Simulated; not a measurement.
# Structural relaxation of ThTi2O6 (C2/m) (108 atoms), part 2 of 2

How does ThTi2O6 (C2/m) (108 atoms) relax, and what do bonds, charges and levels look like afterwards?

Kohn-Sham DFT, RPBE, PAW (set soft_2), plane waves.

The cell: 12 Th, 24 Ti and 72 O. Sampling is at Γ alone, for a cell whose shortest periodic width is 9 Å. No spin–orbit coupling is included.

So far. Step 3 (Relaxation): The relaxation changed the energy by -40.6 meV/atom, and atoms moved by 0.091 Å r.m.s., 0.19 Å at most.

**4. Structure statistics after relaxation**

Bonds before and after, by the cutoffs listed below:

```csv
pair,bonds before,bonds after,mean before (Å),mean after (Å),spread before (Å),spread after (Å)
O-Ti,144,144,1.965,1.979,0.127,0.096
O-Th,96,96,2.506,2.455,0.264,0.222
```

Density 6.08 g/cm³, 12.86 Å³ an atom.

g(r), total and by pair (bins of 0.2 Å):

```csv
r (Å),total,O-O,O-Ti,O-Th,Ti-Ti,Ti-Th,Th-Th
1.80,1.29,0.00,4.37,0.00,0.00,0.00,0.00
2.00,1.70,0.00,5.72,0.00,0.00,0.00,0.00
2.20,0.51,0.00,1.70,0.00,0.00,0.00,0.00
2.40,1.45,0.42,0.00,8.50,0.00,0.00,0.00
2.60,1.14,2.56,0.00,0.00,0.00,0.00,0.00
2.80,0.89,1.35,0.00,1.93,0.00,0.00,0.00
3.00,1.13,2.28,0.00,0.00,2.44,0.00,0.00
3.20,0.89,1.50,0.00,0.00,4.57,0.00,0.00
3.40,0.59,1.34,0.00,0.00,0.00,0.00,0.00
3.60,0.69,0.00,1.14,0.00,0.00,7.20,0.00
3.80,1.09,1.22,0.00,1.07,3.15,3.23,6.30
4.00,1.45,0.99,2.91,0.00,0.00,2.99,0.00
4.20,0.89,0.00,2.11,1.76,0.00,0.00,0.00
4.40,1.17,0.77,2.01,1.53,0.00,0.00,0.00
4.60,0.91,1.31,0.36,1.50,0.00,0.00,0.00
4.80,1.49,0.67,1.99,3.41,1.94,0.00,0.00
5.00,0.54,0.81,0.62,0.00,0.00,0.00,0.00
5.20,1.15,1.84,0.29,0.00,3.31,0.00,6.60
5.40,1.71,2.08,0.27,2.11,1.62,6.27,0.00
5.60,0.18,0.24,0.00,0.51,0.00,0.00,0.00
5.80,0.81,0.46,1.58,0.89,0.00,0.00,0.00
6.00,1.05,1.44,0.65,1.25,0.62,0.00,0.00
6.20,0.98,0.86,1.01,0.80,1.17,2.38,0.00
6.40,0.86,0.95,1.12,0.00,0.00,2.19,0.00
6.60,1.14,1.28,1.40,0.00,2.10,0.00,4.20
6.80,0.94,0.78,0.66,2.01,0.00,2.04,0.00
7.00,1.18,0.95,1.73,1.24,0.94,0.00,1.86
7.20,0.99,0.20,1.77,1.79,1.34,0.90,0.00
```

Bonds by pair of elements; cutoffs follow the first minimum of g(r), held within bounds set by covalent radii, and pairs that aren't listed don't count as bonded:

| pair A-B | cutoff (Å) | bonds | mean length (Å) | spread (Å) | shortest (Å) | B about A | A about B |
| --- | --- | --- | --- | --- | --- | --- | --- |
| O-Ti | 2.64 | 144 | 1.98 | 0.096 | 1.85 | 2 | 6 |
| O-Th | 3.18 | 96 | 2.46 | 0.222 | 2.31 | 1.33 | 8 |

How many atoms have how many bonded neighbours:

| element | mean | 3 | 4 | 6 | 8 |
| --- | --- | --- | --- | --- | --- |
| O | 3.33 | 48 | 24 | 0 | 0 |
| Th | 8 | 0 | 0 | 0 | 12 |
| Ti | 6 | 0 | 0 | 24 | 0 |

Bond angles, per cent of each kind in bins of 5°:

```
angle (°)  O-Ti-O  O-Th-O  Th-O-Ti  Ti-O-Ti  Th-O-Th
    60–65     0.0    21.4      0.0      0.0      0.0
    65–70     0.0     0.0      0.0      0.0      0.0
    70–75     0.0     7.1      0.0      0.0      0.0
    75–80    20.0     0.0      0.0      0.0      0.0
    80–85     6.7     0.0      0.0      0.0      0.0
    85–90    13.3    14.3      0.0      0.0      0.0
    90–95    13.3    14.3     28.6      0.0      0.0
   95–100     6.7     0.0     14.3      0.0      0.0
  100–105    13.3     0.0      0.0     75.0      0.0
  105–110     6.7     7.1      0.0      0.0    100.0
  110–115     0.0     0.0      0.0      0.0      0.0
  115–120     0.0    21.4     42.9      0.0      0.0
  120–125     0.0     0.0      0.0      0.0      0.0
  125–130     0.0     0.0      0.0      0.0      0.0
  130–135     0.0     0.0      0.0      0.0      0.0
  135–140     0.0     0.0     14.3      0.0      0.0
  140–145     0.0     0.0      0.0      0.0      0.0
  145–150     0.0     0.0      0.0      0.0      0.0
  150–155     6.7     0.0      0.0     25.0      0.0
  155–160     6.7     0.0      0.0      0.0      0.0
  160–165     0.0     0.0      0.0      0.0      0.0
  165–170     0.0     0.0      0.0      0.0      0.0
  170–175     6.7     0.0      0.0      0.0      0.0
  175–180     0.0    14.3      0.0      0.0      0.0
```

Bond angles (no mean is given where the spread exceeds 20°):

```csv
angle,count,mean (°),spread (°)
O-Ti-O,360,-,-
O-Th-O,336,-,-
Th-O-Ti,168,111,15.1
Ti-O-Ti,96,-,-
Th-O-Th,24,110,0
```

Bond length by coordination (bonds to H left out):

```csv
element,coordination,atoms,mean bond length (Å)
O,3,48,2.13
O,4,24,2.23
```

For some of the pairs, g(r) has its first main peak near 1.97 Å (O-Ti), 2.33 Å (O-Th), 3.14 Å (Ti-Ti), 3.58 Å (Ti-Th) and 3.82 Å (Th-Th). With the cutoffs above, 67 % of O atoms have 3, all Th atoms have 8 and all Ti atoms have 6 bonded neighbours.

**5. Single point at the relaxed geometry**

One more single point at the end of the walk gives the fuller output and checks the residual forces.

Contents of input.yaml:

```yaml
crystal:
  lattice:
    - [9.822, 0.0, 0.0]
    - [0.0, 11.472, 0.0]
    - [-6.78784, 0.0, 12.32665]
  atoms:
    - { symbol: Th, position: [1.0, 0.99992, 1.0e-05] }
    - { symbol: Th, position: [0.49967, 0.16649, 0.99988] }
    - { symbol: Ti, position: [0.82247, 0.9999, 0.19532] }
    - { symbol: Ti, position: [0.17738, 0.99985, 0.30462] }
    - { symbol: Ti, position: [0.32248, 0.16657, 0.19532] }
    - { symbol: Ti, position: [0.67736, 0.1666, 0.3046] }
    - { symbol: O, position: [0.77945, 0.16651, 0.20135] }
    - { symbol: O, position: [0.22052, 0.16659, 0.29867] }
    - { symbol: O, position: [0.27922, 0.9999, 0.2012] }
    - { symbol: O, position: [0.72062, 0.99986, 0.29875] }
    - { symbol: O, position: [0.9771, 1.0e-05, 0.15562] }
    - { symbol: O, position: [0.02274, 0.99978, 0.34431] }
    - { symbol: O, position: [0.47717, 0.16644, 0.15565] }
    - { symbol: O, position: [0.52267, 0.16666, 0.34427] }
    - { symbol: O, position: [0.65606, 0.99991, 0.05222] }
    - { symbol: O, position: [0.3438, 0.9999, 0.4477] }
    - { symbol: O, position: [0.15623, 0.16656, 0.05216] }
    - { symbol: O, position: [0.84366, 0.1666, 0.44772] }
    - { symbol: Th, position: [0.99968, 0.99988, 0.49986] }
    - { symbol: Th, position: [0.49991, 0.1666, 0.49995] }
    - { symbol: Ti, position: [0.82248, 0.99988, 0.69532] }
    - { symbol: Ti, position: [0.17736, 0.99984, 0.80462] }
    - { symbol: Ti, position: [0.32247, 0.16652, 0.69529] }
    - { symbol: Ti, position: [0.67739, 0.1666, 0.80464] }
    - { symbol: O, position: [0.77931, 0.16658, 0.70126] }
    - { symbol: O, position: [0.22066, 0.16652, 0.79882] }
    - { symbol: O, position: [0.27939, 0.99988, 0.70132] }
    - { symbol: O, position: [0.72045, 0.99991, 0.79864] }
    - { symbol: O, position: [0.97714, 0.99986, 0.65564] }
    - { symbol: O, position: [0.02269, 0.99994, 0.8443] }
    - { symbol: O, position: [0.47707, 0.16651, 0.6556] }
    - { symbol: O, position: [0.52275, 0.16659, 0.84432] }
    - { symbol: O, position: [0.65617, 0.99997, 0.55219] }
    - { symbol: O, position: [0.3437, 0.99972, 0.94774] }
    - { symbol: O, position: [0.15604, 0.16647, 0.5522] }
    - { symbol: O, position: [0.84382, 0.16662, 0.94771] }
    - { symbol: Th, position: [0.00013, 0.33326, 6.0e-05] }
    - { symbol: Th, position: [0.49999, 0.49984, 0.99998] }
    - { symbol: Ti, position: [0.82242, 0.33319, 0.19529] }
    - { symbol: Ti, position: [0.17732, 0.33321, 0.30462] }
    - { symbol: Ti, position: [0.32246, 0.49996, 0.1953] }
    - { symbol: Ti, position: [0.67736, 0.49989, 0.3046] }
    - { symbol: O, position: [0.77926, 0.49986, 0.2012] }
    - { symbol: O, position: [0.2206, 0.49989, 0.29873] }
    - { symbol: O, position: [0.27916, 0.33324, 0.20111] }
    - { symbol: O, position: [0.72043, 0.33322, 0.29861] }
    - { symbol: O, position: [0.97708, 0.33338, 0.15562] }
    - { symbol: O, position: [0.02268, 0.33313, 0.3443] }
    - { symbol: O, position: [0.47709, 0.5, 0.1556] }
    - { symbol: O, position: [0.52271, 0.49975, 0.34428] }
    - { symbol: O, position: [0.65601, 0.33309, 0.05222] }
    - { symbol: O, position: [0.34367, 0.33322, 0.44774] }
    - { symbol: O, position: [0.15608, 0.50005, 0.05221] }
    - { symbol: O, position: [0.84373, 0.49985, 0.44769] }
    - { symbol: Th, position: [0.99999, 0.3332, 0.50001] }
    - { symbol: Th, position: [0.49984, 0.49991, 0.49992] }
    - { symbol: Ti, position: [0.82244, 0.33321, 0.69531] }
    - { symbol: Ti, position: [0.17734, 0.33322, 0.80462] }
    - { symbol: Ti, position: [0.32246, 0.49989, 0.69529] }
    - { symbol: Ti, position: [0.67737, 0.49989, 0.80461] }
    - { symbol: O, position: [0.7793, 0.49993, 0.70126] }
    - { symbol: O, position: [0.2205, 0.49985, 0.79864] }
    - { symbol: O, position: [0.27922, 0.33319, 0.70119] }
    - { symbol: O, position: [0.72042, 0.33324, 0.79861] }
    - { symbol: O, position: [0.97709, 0.3331, 0.65562] }
    - { symbol: O, position: [0.02267, 0.33337, 0.84429] }
    - { symbol: O, position: [0.47713, 0.49995, 0.65562] }
    - { symbol: O, position: [0.52269, 0.4999, 0.84428] }
    - { symbol: O, position: [0.65608, 0.33327, 0.55222] }
    - { symbol: O, position: [0.34364, 0.33323, 0.94775] }
    - { symbol: O, position: [0.15614, 0.49987, 0.55217] }
    - { symbol: O, position: [0.84369, 0.49982, 0.94773] }
    - { symbol: Th, position: [0.99965, 0.6666, 0.99985] }
    - { symbol: Th, position: [0.50008, 0.83314, 3.0e-05] }
    - { symbol: Ti, position: [0.82252, 0.66653, 0.19532] }
    - { symbol: Ti, position: [0.17741, 0.66656, 0.30465] }
    - { symbol: Ti, position: [0.32243, 0.83322, 0.1953] }
    - { symbol: Ti, position: [0.67732, 0.83321, 0.3046] }
    [... 24 atom lines left out ...]
    - { symbol: O, position: [0.47707, 0.83324, 0.6556] }
    - { symbol: O, position: [0.52265, 0.83316, 0.84427] }
    - { symbol: O, position: [0.65612, 0.66654, 0.55218] }
    - { symbol: O, position: [0.34382, 0.66651, 0.94768] }
    - { symbol: O, position: [0.15602, 0.83327, 0.55217] }
    - { symbol: O, position: [0.84363, 0.83333, 0.94773] }
kpoints:
  mp_grid: { grid: [1, 1, 1] }
hamiltonian:
  xc: rpbe
scf:
  occupations: { method: fixed }
output:
  forces: true
  stress: true
  populations: true
  dos:
    method: { smearing: { sigma: 0.08 } }
    de: 0.1
    projected: { site_lists: { O: [O], Th: [Th], Ti: [Ti] } }
  eigenvalues: true
  write_density: true
  write_potential: true
  volumetric_format: npy
```

Started as:

```bash
dft run input.yaml --threads 4 --pin off --max-ram 8192MiB --backend cpu --events-out ev --progress --plain --runs-dir out
```

Numbers of over 12 decimals in the logs are rounded to 6 here.

The log of the run:

```text
[...]
Crystal: 108 atoms, lattice volume = 1388.942 Å³
Basis set: ecut = 420 eV, 27193 PW (Γ), exchange–correlation on 144×160×192 points (8 copies of the dense FFT grid, shifted against one another)
Bands: 540, of which v1, the nominal top of the filled ones, is band 432 counted from 1 (431 counted from 0)
Symmetry: 1 space group operations
[...]
k-points: 1
[...]
SCF iter   1: F=—  HF=-260279.385652 eV  |F-HF|=—  |Δ(HF+E_count)|=         —  Δρ=4.35e-3  dr2=1.77e-1  ethr=1.77e-3  ⟨swp⟩=3.0  Hψ=1755  notcnv=0  defer=102
[...]
SCF iter  10: F=-260279.440646 eV  HF=-260279.440646 eV  |F-HF|=2.93e-8  |Δ(HF+E_count)|=   2.09e-8  Δρ=2.27e-6  dr2=7.44e-8  ethr=1.16e-11  ⟨swp⟩=7.0  Hψ=3530  notcnv=0
SCF 1 converged in 10 iterations: F = -260279.440646 eV  dr2 = 7.44e-8
[...]
SCF converged after 10 iterations
Free energy (F): -260279.440646 eV
[...]
Internal energy: -260279.440646 eV  (E = F + TS)
E sigma→0 (E₀):  -260279.440646 eV
Fermi energy:    8.535470 eV
[...]
--- Forces (eV/Å), atoms counted from 1 ---
  atom   1  Th    -0.00040887     0.00070375    -0.00223324
  atom   2  Th     0.00092797    -0.00114243    -0.00267132
  atom   3  Ti    -0.00604352     0.00093323    -0.00673255
  atom   4  Ti     0.00500240     0.00258011     0.00471311
  atom   5  Ti    -0.00658311     0.00071669    -0.00409979
  atom   6  Ti     0.00544706    -0.00183269     0.00355859
  atom   7  O      0.00206624     0.00256720    -0.00086964
  atom   8  O     -0.00359322    -0.00133185    -0.00001956
  atom   9  O      0.00467797     0.00105234    -0.00095555
  atom  10  O     -0.00463025     0.00077740     0.00215962
  atom  11  O      0.01203330    -0.00131384     0.00152720
  atom  12  O     -0.01182852    -0.00046727    -0.00095392
  atom  13  O      0.01251532     0.00071116     0.00008688
  atom  14  O     -0.01236900    -0.00053087     0.00030834
[...]
atom 107  O     -0.00328986     0.00081568    -0.00729180
  atom 108  O      0.00287935    -0.00012384     0.00782668
  max |Σ_I F_I| component: 2.02e-5 eV/Å
--- Stress (GPa, compression-positive) ---
        7.169946      -0.000394      -0.100809
       -0.000394       6.276821       0.000209
       -0.100809       0.000209       6.323751
  P = ⅓ Tr σ = 6.5902 GPa (65.902 kbar)
--- Band table (eV) ---
[...]
--- Löwdin populations: 108 sites ---
  site symbol       q [e]
     0     Th     10.8413
     1     Th     10.8412
     2     Ti     10.6376
[...]
107      O      6.5433
  spilling = 0.003130 (of n_electrons = 864.000000)
```

It took 40 s on 4 threads of Arm Neoverse V2, shared host; peak memory 2.3 GiB; 2.6 min of CPU time.

Numbers from this run:

| Property | Result |
| --- | --- |
| free energy | -260279.4406 eV |
| free energy per atom | -2409.9948 eV/atom |
| SCF cycles | 10 |
| pressure | 6.59 GPa |
| r.m.s. force component | 0.00482 eV/Å |
| longest force | 0.01413 eV/Å |
| Fermi energy | 8.535 eV |
| gap (highest filled to lowest empty level) | 3.109 eV |
| spilling of the projection | 0.00313 |

Löwdin charges by element and coordination (they lack the spilled electrons, 0.025 e an atom on average):

```
element  coordination  atoms  mean charge (e)  spread   least    most
      O           all     72           -0.610  0.0604  -0.690  -0.543
      O             3     48           -0.570  0.0266  -0.597  -0.543
      O             4     24           -0.689  1.0e-4  -0.690  -0.689
     Th           all     12             1.16       0    1.16    1.16
     Ti           all     24             1.36       0    1.36    1.36
```

States in the cell by windows of 1 eV, zero at the Fermi level; the larger projections on atomic orbitals stand beside the total:

```
from (eV)  to (eV)  total    O p  Ti d   O s  Th p
      -18      -17   49.9    0.8   1.3  29.5  13.2
      -17      -16   82.1    0.4   4.1  64.5   3.5
      -16      -15   11.7    0.0   0.6  10.2   0.0
      -15      -14    8.6    0.7   0.0   0.1   7.8
      -14      -13   34.9    2.2   0.5   7.2  24.2
      -13      -12   28.4    1.3   0.4   8.4  17.6
      -12       -5    0.0    0.0   0.0   0.0   0.0
       -5       -4   16.8   11.8   3.2   0.0   0.0
       -4       -3  104.6   73.7  18.9   0.5   0.5
       -3       -2   91.0   67.3  13.3   0.8   1.4
       -2       -1  103.5   85.2   8.6   0.8   1.0
       -1        0  112.7  100.3   4.0   0.4   1.8
        0        1    3.4    3.0   0.0   0.0   0.1
        1        3    0.0    0.0   0.0   0.0   0.0
        3        4   76.6    7.8  64.1   0.6   0.0
        4        5   67.4   11.4  50.5   0.5   0.0
```

The curve was stored every 0.10 eV, coarse against its broadening of 0.08 eV, so these counts are rough.

With fixed occupations the program's Fermi level is the highest filled level; weight inside the gap is the broadening of levels at its edges.

The stored curve holds about 648 of the 864 electrons; the rest, give or take the few that broadening carries across the Fermi level, lie in deeper levels below its range.

The levels nearest the highest filled one (over half full), pooled over k-points and spins:

```csv
level less the highest filled one (eV),occupation
-0.114,2
-0.114,2
-0.0777,2
-0.0655,2
-0.0653,2
0,2
3.11,0
3.19,0
3.3,0
3.34,0
3.39,0
3.42,0
```

Electrostatic potential energy in the ac plane at fractional y = 0.000, with atoms of Th and Ti and O within 0.2 Å of it. With pseudopotentials it is smooth inside the atoms' cores, unlike the true potential.

Ten even steps from '0' (-49 eV) to '9' (15 eV), each cell a mean:
```
0158999973248999999999987300
5789999831379999999999987533
6568987777999999999999998888
1147543579999999999876799985
4664333589999999998312799985
9864346888999999996447866688
8887787324899999999986433478
2599984237999999999864334653
4899998899999999999875567631
7777899999999999986568899877
1125899999999999841269999874
0015899999889999745799998510
0158999973248999999999987300
5789999841379999999999987533
6568987777999999999999998888
1147543579999999999866799985
4664333589999999998312799985
9864346888999999996447866688
8887787324899999999986433478
2599984237999999999863334653
4899998899999999999875467631
7777899999999999986568899877
1125799999999999831269999874
0015899999889999745799998610
```
Columns run along a (9.8 Å; values clipped at the 3rd and 97th percentile), rows up along c (14.1 Å). Atoms in or near the plane, at fractional coordinates: Th at (0.00, 0.00), Ti at (0.82, 0.20), Ti at (0.18, 0.30), O at (0.28, 0.20), O at (0.72, 0.30), O at (0.98, 0.16), O at (0.02, 0.34), O at (0.66, 0.05), O at (0.34, 0.45), Th at (0.00, 0.50), Ti at (0.82, 0.70), Ti at (0.18, 0.80), O at (0.28, 0.70), O at (0.72, 0.80) and more.

Valence density in the ac plane at fractional y = 0.000, with atoms of Th and Ti and O within 0.2 Å of it. It is the smooth field of the valence electrons, not physical close to the nuclei.

Values in units of 1e0 e/Å³, 13 rows by 16 columns, each cell a mean:
```
1.1 0.6 0.1 0.1 1.2 4.9 2.7 0.3 0.1 0.2 0.1 0.0 0.0 0.2 1.0 1.3
3.6 2.1 0.6 1.4 1.2 1.0 0.2 0.0 0.0 0.0 0.1 0.3 0.6 0.3 0.2 0.9
2.7 1.5 6.4 6.1 0.9 0.2 0.1 0.0 0.0 0.1 1.2 5.0 2.8 0.4 0.4 1.7
1.2 0.7 0.9 1.2 4.2 2.5 0.3 0.0 0.0 0.1 0.5 0.8 2.6 6.0 2.4 0.8
2.9 0.3 0.2 1.1 1.8 0.4 0.0 0.0 0.0 0.0 0.2 0.7 3.1 3.0 1.5 4.9
1.0 1.0 0.3 0.1 0.0 0.0 0.1 0.1 0.1 1.0 4.4 2.8 0.4 0.1 0.4 0.9
1.0 1.1 0.2 0.0 0.3 2.1 2.0 0.4 0.2 0.9 1.5 0.3 0.0 0.1 0.9 1.2
1.2 0.8 0.2 0.3 1.6 3.8 1.3 0.1 0.0 0.0 0.0 0.0 0.1 0.2 0.6 0.9
5.3 2.2 3.4 5.1 1.2 0.2 0.1 0.0 0.0 0.0 0.4 2.5 2.3 0.4 0.2 1.9
0.6 1.1 4.4 2.7 1.3 1.2 0.2 0.0 0.0 0.1 1.3 3.4 1.5 1.8 1.2 0.6
3.1 0.5 0.2 1.7 4.7 1.9 0.2 0.0 0.0 0.1 0.1 0.4 4.6 7.1 2.2 3.3
1.2 0.4 0.2 0.3 0.2 0.1 0.0 0.0 0.0 0.2 1.4 1.7 0.8 0.4 1.0 2.7
1.1 1.4 0.3 0.0 0.0 0.2 0.4 0.2 0.2 1.6 4.5 1.8 0.1 0.1 0.5 1.1
```
Columns run along a (9.8 Å), rows up along c (14.1 Å). Atoms in or near the plane, at fractional coordinates: Th at (0.00, 0.00), Ti at (0.82, 0.20), Ti at (0.18, 0.30), O at (0.28, 0.20), O at (0.72, 0.30), O at (0.98, 0.16), O at (0.02, 0.34), O at (0.66, 0.05), O at (0.34, 0.45), Th at (0.00, 0.50), Ti at (0.82, 0.70), Ti at (0.18, 0.80), O at (0.28, 0.70), O at (0.72, 0.80) and more.

Mean Löwdin charges: O -0.61, Th +1.16, Ti +1.36 e (they miss 0.31 % of the electrons, so they add up to more than the cell's charge). The largest share in the top eV of filled states is O p (90 % of the projected weight), and in the lowest eV of empty states Ti d (83 % of the projected weight).

A closer look about Th2, one of the 12 Th atoms: 13 atoms, nearest first, numbered in the order of the input, with positions taken from that point.

| atom | x | y | z | distance (Å) | bonds | Löwdin charge (e) |
| --- | --- | --- | --- | --- | --- | --- |
| Th2 | 0.00 | 0.00 | 0.00 | 0.00 | 8 | 1.16 |
| O13 | -1.28 | 0.00 | 1.92 | 2.31 | 3 | -0.60 |
| O32 | 1.28 | 0.00 | -1.92 | 2.31 | 3 | -0.60 |
| O34 | -1.18 | -1.91 | -0.64 | 2.34 | 3 | -0.54 |
| O70 | -1.18 | 1.91 | -0.64 | 2.34 | 3 | -0.54 |
| O51 | 1.18 | 1.91 | 0.65 | 2.34 | 3 | -0.54 |
| O15 | 1.18 | -1.91 | 0.65 | 2.34 | 3 | -0.54 |
| O26 | -1.38 | 0.00 | -2.48 | 2.83 | 4 | -0.69 |
| O7 | 1.38 | 0.00 | 2.48 | 2.84 | 4 | -0.69 |
| Ti22 | -1.84 | -1.91 | -2.41 | 3.58 | 6 | 1.36 |
| Ti58 | -1.84 | 1.91 | -2.41 | 3.58 | 6 | 1.36 |
| Ti3 | 1.84 | -1.91 | 2.41 | 3.59 | 6 | 1.36 |
| Ti39 | 1.84 | 1.91 | 2.41 | 3.59 | 6 | 1.36 |

The column of bonds counts only the pairs O-Ti within 2.64 Å, O-Th within 3.18 Å; other neighbours, such as metal atoms beside each other in a compound, aren't counted, and periodic images can show an atom twice.

**6. What came out**

| Quantity | Value |
| --- | --- |
| energy change in the relaxation | -40.58 meV/atom |
| r.m.s. displacement | 0.091 Å |
| largest displacement | 0.186 Å |
| free energy per atom | -2409.9948 eV/atom |
| density | 6.08 g/cm³ |
| pressure | 6.59 GPa |
| r.m.s. force component | 0.00482 eV/Å |
| gap (highest filled to lowest empty level) | 3.109 eV |
| wall time of the 3 DFT runs | 2.7 min |

What this shows: Relaxation lowers the energy by 40.6 meV/atom and moves atoms by 0.091 Å r.m.s.; the r.m.s. force component goes from 0.80 to 0.0048 eV/Å, the pressure goes from 8.5 to 6.6 GPa, and the gap from 3.27 to 3.11 eV. By the final cutoffs no bond was broken or made. From the first step to the last the energy fell by 4.383 eV, and the largest move was 0.19 Å (O64). The O-Th bonds change most in mean length: from 2.506 Å (spread 0.264) to 2.455 Å (spread 0.222). With the cutoffs above, 67 % of O atoms have 3, all Th atoms have 8 and all Ti atoms have 6 bonded neighbours. The highest filled and lowest empty levels differ by 3.11 eV at Γ alone; the mesh holds the band edges only if they fold onto it, so the gap at this level can be narrower or closed.

**Limits.** The pressure of 6.6 GPa shows the cell to be compressed for this functional.

[Logs are printed without paths, hosts, clocks, repeated set-up lines and the standing remarks that a program may print on its own settings, such as how far it seeks lower states.]

[Hosts, paths, dates, database ids (printed as entryN), source tags and the programs' standing remarks are cut or masked in the printed files.]
